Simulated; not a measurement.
# SiC (F-43m): Ag_Si, q = 0, part 2 of 2

Aim: the structure, spin and electronic states of Ag_Si in SiC (F-43m) with charge 0. The model is a cell of 54 host atoms with 1 Si taken out and 1 Ag put in.

Plane-wave PAW DFT, r2SCAN; relaxation and single points of a defect supercell.

So far: Set-up; Relaxing the atoms, r2SCAN.

## (2) Relaxing the atoms, r2SCAN (continued)

Level of this step: plane-wave PAW DFT, r2SCAN; relaxation of all atoms of a defect supercell; PAW set soft_1.

Step by step:

```
step  energy less that of the first step (eV)  largest force component (eV/Å)
   1                                   0.0000                          4.1563
   2                                  -3.0434                          1.8058
   3                                  -3.9024                          0.2482
   4                                  -3.9164                          0.1087
   5                                  -3.9202                          0.0117
   6                                  -3.9202                          0.0117
   7                                  -3.9203                          0.0044
   8                                  -3.9203                          0.0017
```

The atoms that moved most (Å, from the sites as typed, ahead of the random displacement, the mean shift of all atoms taken out):

```
atom      dx      dy      dz  length
 C18   0.133  -0.140  -0.140   0.238
 C30  -0.132   0.137  -0.138   0.235
 C34  -0.132  -0.138   0.137   0.235
 C36   0.129   0.135   0.135   0.231
Si17  -0.006  -0.015  -0.015   0.022
Si21   0.011  -0.010   0.013   0.020
Si25   0.011   0.013  -0.010   0.020
Si33  -0.011  -0.014  -0.005   0.018
```

The largest force component ends at 0.0017 eV/Å, within the tolerance of 0.02 eV/Å. The energy fell by 3.92 eV, counted from the randomly displaced start.

Neighbours of Ag35 at the end:

```
atom  distance (Å)
 C30         2.117
 C34         2.117
 C18         2.122
 C36         2.129
Si29         3.088
Si33         3.088
Si51         3.093
Si47         3.093
Si17         3.093
Si13         3.095
 Si5         3.095
Si25         3.097
Si21         3.097
Si23         3.103
Si31         3.103
Si53         3.104
```

## (3) Single point

This run also reports how far each state near the gap is spread, and the spin density at the nuclei.

q0_M1.point/input.yaml

```yaml
crystal:
  checkpoint: "../q0_M1.relax.run"
  host: checkpoint
basis:
  ecutwfc: 500
  xc_grid: 2
hamiltonian:
  xc: r2scan
  pseudopotentials: { kind: paw, paw: { folder: soft_1 } }
kpoints:
  mp_grid: { grid: [2, 2, 2], shift: [0.5, 0.5, 0.5] }
magnetization:
  spin_polarized: true
  initial_magnetization: 1
  spin_locking: { lock_magnetization: hard }
scf:
  occupations: { method: fixed }
  max_iter: 60
output:
  forces: true
  eigenvalues: true
  charged_corrections:
    epsilon: 7.06
    static_epsilon: 10.43
    defect_position: [0.333333, 0.666667, 0.666667]
  eigenstates: { localisation: true }
  populations: true
  efg: {}
  band_densities: [{ bands: [v1, v1] }, { bands: [c1, c1] }]
  write_density: true
  write_potential: true
  volumetric_format: npy
checkpoint:
  read: "../q0_M1.relax.run"
  write: "../q0_M1.point.run"
  compress: false
  write_wavefunctions: false
  write_every: 100000
```

Started as:

```
dft run input.yaml --threads 4 --pin off --max-ram 7536MiB --backend cpu --events-out ev --progress --plain --runs-dir out
```

Numbers of over 12 decimals in the logs are rounded to 6 here.

Log:

```text
[...]
crystal.checkpoint: the structure is that of <dir>, a `relax` run, at its step 8: its result, under r2scan at a charge of 0 e; 54 atoms read, 0 with a starting moment; crystal.structure_sha256 for this input is
Ag: output.efg is read without spin–orbit coupling, which moves field gradients at and beside such atoms by some per cent and up to a factor of two; PAW files take it under magnetization.noncollinear and magnetization.spin_orbit
[...]
Crystal: 54 atoms, lattice volume = 558.142 Å³
Basis set: ecut = 500 eV, 14163 PW (Γ), exchange–correlation on 144×144×144 points (8 copies of the dense FFT grid, shifted against one another)
Bands: 170, of which v1, the nominal top of the filled ones, is band 116 counted from 1 (115 counted from 0)
Symmetry: 1 space group operations
[...]
k-points: 4 of 8 (time reversal used)
[...]
Stability of the state it starts from, as read at its close in the collinear treatment: not read, because the mixer in use, unlike msr1, does not test its closes by its own steps (another_mixer); its run was given moments
Starting moments: Σ|m| = 1 μB on 54 of 54 sites; this step starts from the density that it was given
[...]
SCF iter   1: F=—  HF=-31024.021424 eV  |F-HF|=—  |Δ(HF+E_count)|=         —  Δρ=8.64e-7 (↑8.47e-7 ↓8.64e-7)  dr2=1.04e-8  dr2_τ=6.34e-11  dr2_m=7.45e-11  M=1.000 μB ∫|m|=1.388 μB  β_m=1.20  ethr=1.43e-11  ⟨swp⟩=3.1  Hψ=3203  notcnv=0
[...]
SCF iter   2: F=-31024.021424 eV  HF=-31024.021424 eV  |F-HF|=1.87e-9  |Δ(HF+E_count)|=   1.85e-9  Δρ=6.55e-7 (↑6.47e-7 ↓6.55e-7)  dr2=6.01e-9  dr2_τ=3.39e-11  dr2_m=2.27e-11  M=1.000 μB ∫|m|=1.388 μB  ethr=4.52e-12  ⟨swp⟩=7.0  Hψ=6308  notcnv=0
SCF 1 converged in 2 iterations: F = -31024.021424 eV  dr2 = 6.01e-9
[...]
this state was not tested for a lower state beside it, because the mixer in use, unlike msr1, does not test its closes by its own steps (another_mixer; see scf.mixing.algorithm and scf.lower_state_search)
SCF converged after 2 iterations
Magnetization: 1.0000 μB (116.0000 up, 115.0000 down)
Absolute magnetization: 1.4087 μB (∫|ρ↑−ρ↓|, with the PAW one-centre terms)
[...]
Per-site moments (μB) at R_I (Å): [(-3.100439345818777e-5, 0.777983), (-0.000740648, 0.778192), (3.4937861329093915e-6, 0.777668), [... 51 left out ...]
Free energy (F): -31024.021424 eV
[...]
Internal energy: -31024.021424 eV  (E = F + TS)
E sigma→0 (E₀):  -31024.021424 eV
Fermi energy:    10.644902 (↑ 10.612764, ↓ 10.677039) eV
[...]
--- Forces (eV/Å), atoms counted from 1 ---
  atom   1  Si     0.00004504     0.00009835     0.00011909
  atom   2  C     -0.00026816     0.00012006     0.00000530
  [... 15 atoms left out ...]
  atom  18  C     -0.00048678     0.00175033    -0.00131426
  [... 4 atoms left out ...]
  atom  23  Si    -0.00044744     0.00037393    -0.00018323
  [... 6 atoms left out ...]
  atom  30  C      0.00053094    -0.00113397    -0.00090600
  [... 2 atoms left out ...]
  atom  33  Si     0.00019637     0.00010115    -0.00007483
  atom  34  C     -0.00060612     0.00134990     0.00051144
  atom  35  Ag    -0.00005520    -0.00013763     0.00037743
  atom  36  C     -0.00024223    -0.00063919     0.00052563
  [... 10 atoms left out ...]
  atom  47  Si    -0.00043986     0.00010374     0.00033077
  [... 3 atoms left out ...]
  atom  51  Si     0.00036265    -0.00094787    -0.00041862
  [... 1 atom left out ...]
  atom  53  Si    -0.00005998    -0.00022950    -0.00000047
  [... 1 atom left out ...]
  max |Σ_I F_I| component: 6.89e-3 eV/Å
--- PAW observables at the nuclei: V_zz in 10²¹ V/m², potentials from the cell's mean, atoms counted from 1 ---
  [... 34 lines on atoms farther from the defect left out ...]
  atom  18  C  V_zz =    +2.986738   η = 0.0545   by run symmetry: allowed
            electrostatic potential = -418.671388 V   contact ρ = 866.630414 e/Å³   contact ρ_s (e/Å³): all electrons -0.100422, valence -0.158525
  [... 8 lines on atoms farther from the defect left out ...]
  atom  23  Si V_zz =    -1.099835   η = 0.1117   by run symmetry: allowed
[...]
atom  30  C  V_zz =    +2.842364   η = 0.0539   by run symmetry: allowed
[...]
atom  33  Si V_zz =    -0.980338   η = 0.0718   by run symmetry: allowed
[...]
atom  34  C  V_zz =    +2.844580   η = 0.0540   by run symmetry: allowed
[...]
atom  35  Ag V_zz =    -4.683561   η = 0.4066   by run symmetry: allowed
[...]
atom  36  C  V_zz =    +2.059969   η = 0.0148   by run symmetry: allowed
[...]
atom  47  Si V_zz =    -1.174409   η = 0.4919   by run symmetry: allowed
[...]
atom  51  Si V_zz =    -1.172930   η = 0.4950   by run symmetry: allowed
[...]
atom  53  Si V_zz =    -1.146763   η = 0.2233   by run symmetry: allowed
[...]
--- Band table (eV; the first three rows and the last of 8) ---
[...]
[... further k-points left out ...]
--- Löwdin populations: 54 sites ---
  site symbol       q [e]    m [muB]
     0     Si      2.9454    -0.0001
     1      C      4.9687    -0.0011
  [... 15 atoms left out ...]
    17      C      4.9296    -0.1143
  [... 4 atoms left out ...]
    22     Si      2.9520    -0.0107
  [... 6 atoms left out ...]
    29      C      4.9309     0.1998
  [... 2 atoms left out ...]
    32     Si      2.9521    -0.0021
    33      C      4.9308     0.1996
    34     Ag     18.0178     0.0816
    35      C      4.9632     0.4168
  [... 10 atoms left out ...]
    46     Si      2.9576    -0.0073
  [... 3 atoms left out ...]
    50     Si      2.9577    -0.0073
  [... 1 atom left out ...]
    52     Si      2.9496    -0.0146
  [... 1 atom left out ...]
  spilling = 0.009862 (of n_electrons = 231.000000)
--- Band densities, each state counted as filled ---
  window                                       electrons  max residual (eV)  cut levels
  bands: [v1, v1]                    1.000000 + 1.000000             2.4e-5           0
  bands: [c1, c1]                    1.000000 + 1.000000             2.6e-5           0
```

Elapsed: 51 s, on 4 threads of Arm Neoverse V2, shared host; peak memory 2.8 GiB; 3.3 min of CPU time.

From eigenstates.tsv, first k-point; energies on the run's zero. The participation number counts the atoms that a state is spread over, of 54; bands count from 0.

```
spin  band  energy (eV)  occupation  participation  largest share on  share
down   109        8.774        1.00           35.2               C10   0.05
down   110        8.938        1.00           35.8               C36   0.06
down   111        8.947        1.00           35.8               C36   0.06
down   112        9.363        1.00           33.8               C10   0.05
down   113        9.371        1.00           34.0               C10   0.05
down   114       10.677        1.00            7.9               C18   0.22
down   115       10.858        0.00           10.8              Ag35   0.17
down   116       11.004        0.00            7.4               C30   0.22
down   117       12.623        0.00           48.0              Si37   0.03
down   118       12.647        0.00           47.8               Si9   0.03
down   119       12.649        0.00           47.8               Si9   0.03
  up   110        8.909        1.00           36.3               C36   0.05
  up   111        8.912        1.00           36.4               C54   0.05
  up   112        9.342        1.00           33.4               C10   0.05
  up   113        9.349        1.00           33.7               C10   0.05
  up   114       10.081        1.00            7.3               C36   0.29
  up   115       10.613        1.00            7.8               C30   0.21
  up   116       10.851        0.00            7.1               C18   0.30
  up   117       12.588        0.00           48.4               Si9   0.03
  up   118       12.642        0.00           47.8               Si9   0.03
  up   119       12.643        0.00           47.9               Si9   0.03
  up   120       13.396        0.00           44.0              Si11   0.03
```

Löwdin populations of the atoms near the centre, and their excess over far atoms of the same element, which can also hold differences between inequivalent host sites (the log counts sites from 0):

```
atom  distance from the centre (Å)  electrons  excess
Ag35                          0.01     18.018       -
 C34                          2.12      4.931  -0.034
 C36                          2.12      4.963  -0.001
 C30                          2.12      4.931  -0.033
 C18                          2.13      4.930  -0.035
Si51                          3.09      2.958   0.013
Si47                          3.09      2.958   0.013
Si53                          3.09      2.950   0.005
```

The largest moments in the atoms' spheres: C36 0.21, C30 0.11, C34 0.11, Ag35 0.09, C18 -0.05, C32 0.04 μB.

Contact couplings A = (2/3) μ0 ge μB gN μN ρs / (2S h), for each element's most abundant magnetic isotope:

```
atom  isotope  distance from the centre (Å)  contact spin density (e/Å³)  A (MHz)
 C36      13C                          2.12                        0.313     52.1
Ag35    107Ag                          0.01                        -1.18     31.9
 C30      13C                          2.12                        0.155     25.9
 C34      13C                          2.12                        0.155     25.8
 C32      13C                          4.75                        0.140     23.4
 C24      13C                          4.75                        0.140     23.4
Si53     29Si                          3.09                       -0.145     19.1
 C18      13C                          2.13                       -0.100    -16.7
Si31     29Si                          3.10                       -0.126     16.6
Si23     29Si                          3.10                       -0.126     16.6
```

Spin density in the ac plane at fractional y = 0.667, through the centre, with atoms of Si and Ag within 0.45 Å of it.

Ten even steps from '0' (-0.03 e/Å³) to '9' (0.15 e/Å³), each cell a mean:
```
11111111111111111111111111
11111111111111111111111111
11111112211121111111111111
11111122232112111111111111
11100122235421111111111111
21100123223642111112111111
11100111452343111112211111
11111221595122211111111111
11111235573011111111111111
11111224333001111111111111
11111122321111111111111111
11111112222211111111111111
11111111123322111111111111
11111111112222111111111111
11111111111111111111111111
11111111111221111111111111
11111111111121111111111111
11111111111111111111111111
11111111112111111111111111
11111111112211111111111111
11111111111211111111111111
11111111122211111111111111
11111111112221111111111111
11111111111111111111111111
```
Columns run along a (9.2 Å), rows up along c (9.2 Å). Atoms in or near the plane, at fractional coordinates: Si at (0.00, 0.00), Si at (0.00, 0.33), Si at (0.00, 0.67), Si at (0.33, 0.00), Si at (0.33, 0.33), Ag at (0.33, 0.67), Si at (0.67, 0.00), Si at (0.67, 0.33), Si at (0.67, 0.67).

Valence density in the ac plane at fractional y = 0.667, through the centre, with atoms of Si and Ag within 0.45 Å of it. It is the smooth field of the valence electrons, not physical close to the nuclei.

Values in e/Å³, 13 rows by 16 columns, each cell a mean:
```
 0  0  0  0  0  0  0  0  0  0  0  0  0  0  0  0
 1  1  0  0  0  0  1  1  0  0  0  1  1  0  0  0
 1  1  0  0  1  1  1  1  1  0  0  1  1  1  0  0
 0  1  0  1  6  9  2  1  1  0  0  1  1  1  1  0
 0  0  0  0  5 15  7  1  0  0  0  0  0  0  0  0
 0  1  0  0  0  2  2  1  0  0  0  1  0  0  0  0
 1  1  1  0  0  0  0  0  0  0  0  1  1  0  0  0
 1  1  1  1  0  0  1  1  1  0  0  1  1  1  1  0
 0  0  0  0  0  0  0  1  0  0  0  0  0  0  0  0
 0  0  0  0  0  0  0  0  0  0  0  0  0  0  0  0
 1  1  0  0  0  0  1  1  0  0  0  1  1  0  0  0
 1  1  1  1  0  0  1  1  1  0  0  1  1  1  0  0
 0  1  1  1  0  0  1  1  1  0  0  0  1  1  1  0
```
Columns run along a (9.2 Å), rows up along c (9.2 Å). Atoms in or near the plane, at fractional coordinates: Si at (0.00, 0.00), Si at (0.00, 0.33), Si at (0.00, 0.67), Si at (0.33, 0.00), Si at (0.33, 0.33), Ag at (0.33, 0.67), Si at (0.67, 0.00), Si at (0.67, 0.33), Si at (0.67, 0.67).

Electrostatic potential energy in the ac plane at fractional y = 0.667, through the centre, with atoms of Si and Ag within 0.45 Å of it. With pseudopotentials it is smooth inside the atoms' cores, unlike the true potential.

Ten even steps from '_' (-24 eV) to '@' (12 eV), each cell a mean:
```
--__..##@@@@##::..--__==%%@@@@**__::::__**@@@@%%==__
..__--##@@@@@@##--____==%%@@@@@@**..__..**@@@@@@%%++
##**##%%@@@@@@@@%%##**##@@@@@@@@@@%%****%%@@@@@@@@@@
@@%%%%@@@@@@@@@@@@@@%%%%%%@@@@@@@@@@%%%%%%@@@@@@@@@@
%%####%%@@@@%%##%%@@%%####%%@@%%%%%%%%**++%%@@%%%%%%
**####%%@@##==::--**%%%%##%%##==::==####++**%%**----
__==##@@@@##::::--::==%%@@%%##..__..::**##%%%%==____
++__++%%@@%%--::##++::**@@@@%%::..**::::##@@@@**__==
--__::##@@@@**::--++::--%%@@@@**..::::__++@@@@%%--__
..__--##@@@@@@**--::..--%%@@@@@@**::__..++%%@@@@%%==
##**##%%@@@@@@@@%%**++**%%@@@@@@@@%%****%%@@@@@@@@%%
@@%%%%%%@@@@@@@@@@@@%%@@@@@@@@@@@@@@%%%%%%@@@@@@@@@@
@@%%****%%@@%%%%%%@@@@%%@@@@@@%%%%%%%%**++%%@@%%%%%%
++##**++##%%++--==**%%####%%##==::==####++**%%**----
__--####%%##::____..++####%%##..__..::**##%%%%++____
++__==%%@@%%==__++==..**%%@@%%::..**::::##@@@@**__--
--__..##@@@@##::::--__==%%@@@@**..--::__++@@@@%%==__
..__::##@@@@@@##::____==%%@@@@@@**::__..++%%@@@@%%==
##**##%%@@@@@@@@%%****##%%@@@@@@@@%%****##@@@@@@@@@@
@@%%%%%%@@@@@@@@@@@@%%%%@@@@@@@@@@@@%%%%%%@@@@@@@@@@
@@%%++**%%@@%%%%%%%%##++##@@@@%%%%@@%%**++%%@@%%%%%%
++##**++##%%++::--**##++++%%##==::==####++**%%**--::
__--####%%##::______++####%%**..____::**##%%%%==____
**__==%%@@%%==__**==__**@@@@%%..::**::::%%@@@@**__==
```
Columns run along a (9.2 Å; values clipped at the 3rd and 97th percentile), rows up along c (9.2 Å). Atoms in or near the plane, at fractional coordinates: Si at (0.00, 0.00), Si at (0.00, 0.33), Si at (0.00, 0.67), Si at (0.33, 0.00), Si at (0.33, 0.33), Ag at (0.33, 0.67), Si at (0.67, 0.00), Si at (0.67, 0.33), Si at (0.67, 0.67).

From the caveats of place-levels on the r2SCAN run of this state at a 2×2×2 shifted mesh, each cut to its opening words:

- charge 0 (1 μB): filled levels lie above empty ones at the fixed electron count
- charge 0 (1 μB): flagged: stability check not made

## (4) Summary of results

* charge: 0
* total moment: 1.00 μB, locked in the input
* energy gained in the first finished relaxation of this state as set up: 3.92 eV, from the randomly displaced start
* largest displacement from the ideal sites: 0.24 Å
* neighbours of Ag35: C 2.12, C 2.12, C 2.12, C 2.13, Si 3.09, Si 3.09, Si 3.09, Si 3.09, Si 3.09, Si 3.09, Si 3.10, Si 3.10, Si 3.10, Si 3.10 Å
* move of Ag35 off its site: 0.01 Å
* states at the filling edge: highest filled above lowest empty
* largest moment in an atom's sphere: 0.21 μB on C36

**Reading.** At charge 0 the cell relaxes by 3.92 eV from its start (a figure that depends in part on that start) in its first finished relaxation; after the last one (r2SCAN) atoms stand up to 0.24 Å from the ideal sites. place-levels (r2SCAN) holds charge 0 at 1 μB, and puts (+1/0) at 0.58 eV and (0/−1) at 1.15 eV above the valence top, with a gap of 1.71 eV. The energy fell by 3.920 eV from the randomly displaced start; against the sites as typed, C18 ends farthest off, by 0.24 Å, once the mean shift is taken out. Under r2SCAN at a 2×2×2 shifted mesh, the highest filled level lies above the lowest empty one, over k-points or spin channels, which fixed occupations don't describe. What this leaves open: r2SCAN makes the gap too small and tends to spread out bound carriers; spin–orbit coupling, which can matter with heavy atoms, is left out.

[Logs are printed without paths, hosts, clocks, repeated set-up lines and the standing remarks that a program may print on its own settings, such as how far it seeks lower states.]

[Hosts, paths, dates, database ids (printed as entryN), source tags and the programs' standing remarks are cut or masked in the printed files.]

[A defect's name tells the site on which it was built; relaxed atoms can leave that site.]

[For some hosts the program warned that the k-mesh of the response run may be too coarse for force constants and the static dielectric constant; such warnings are not shown here.]
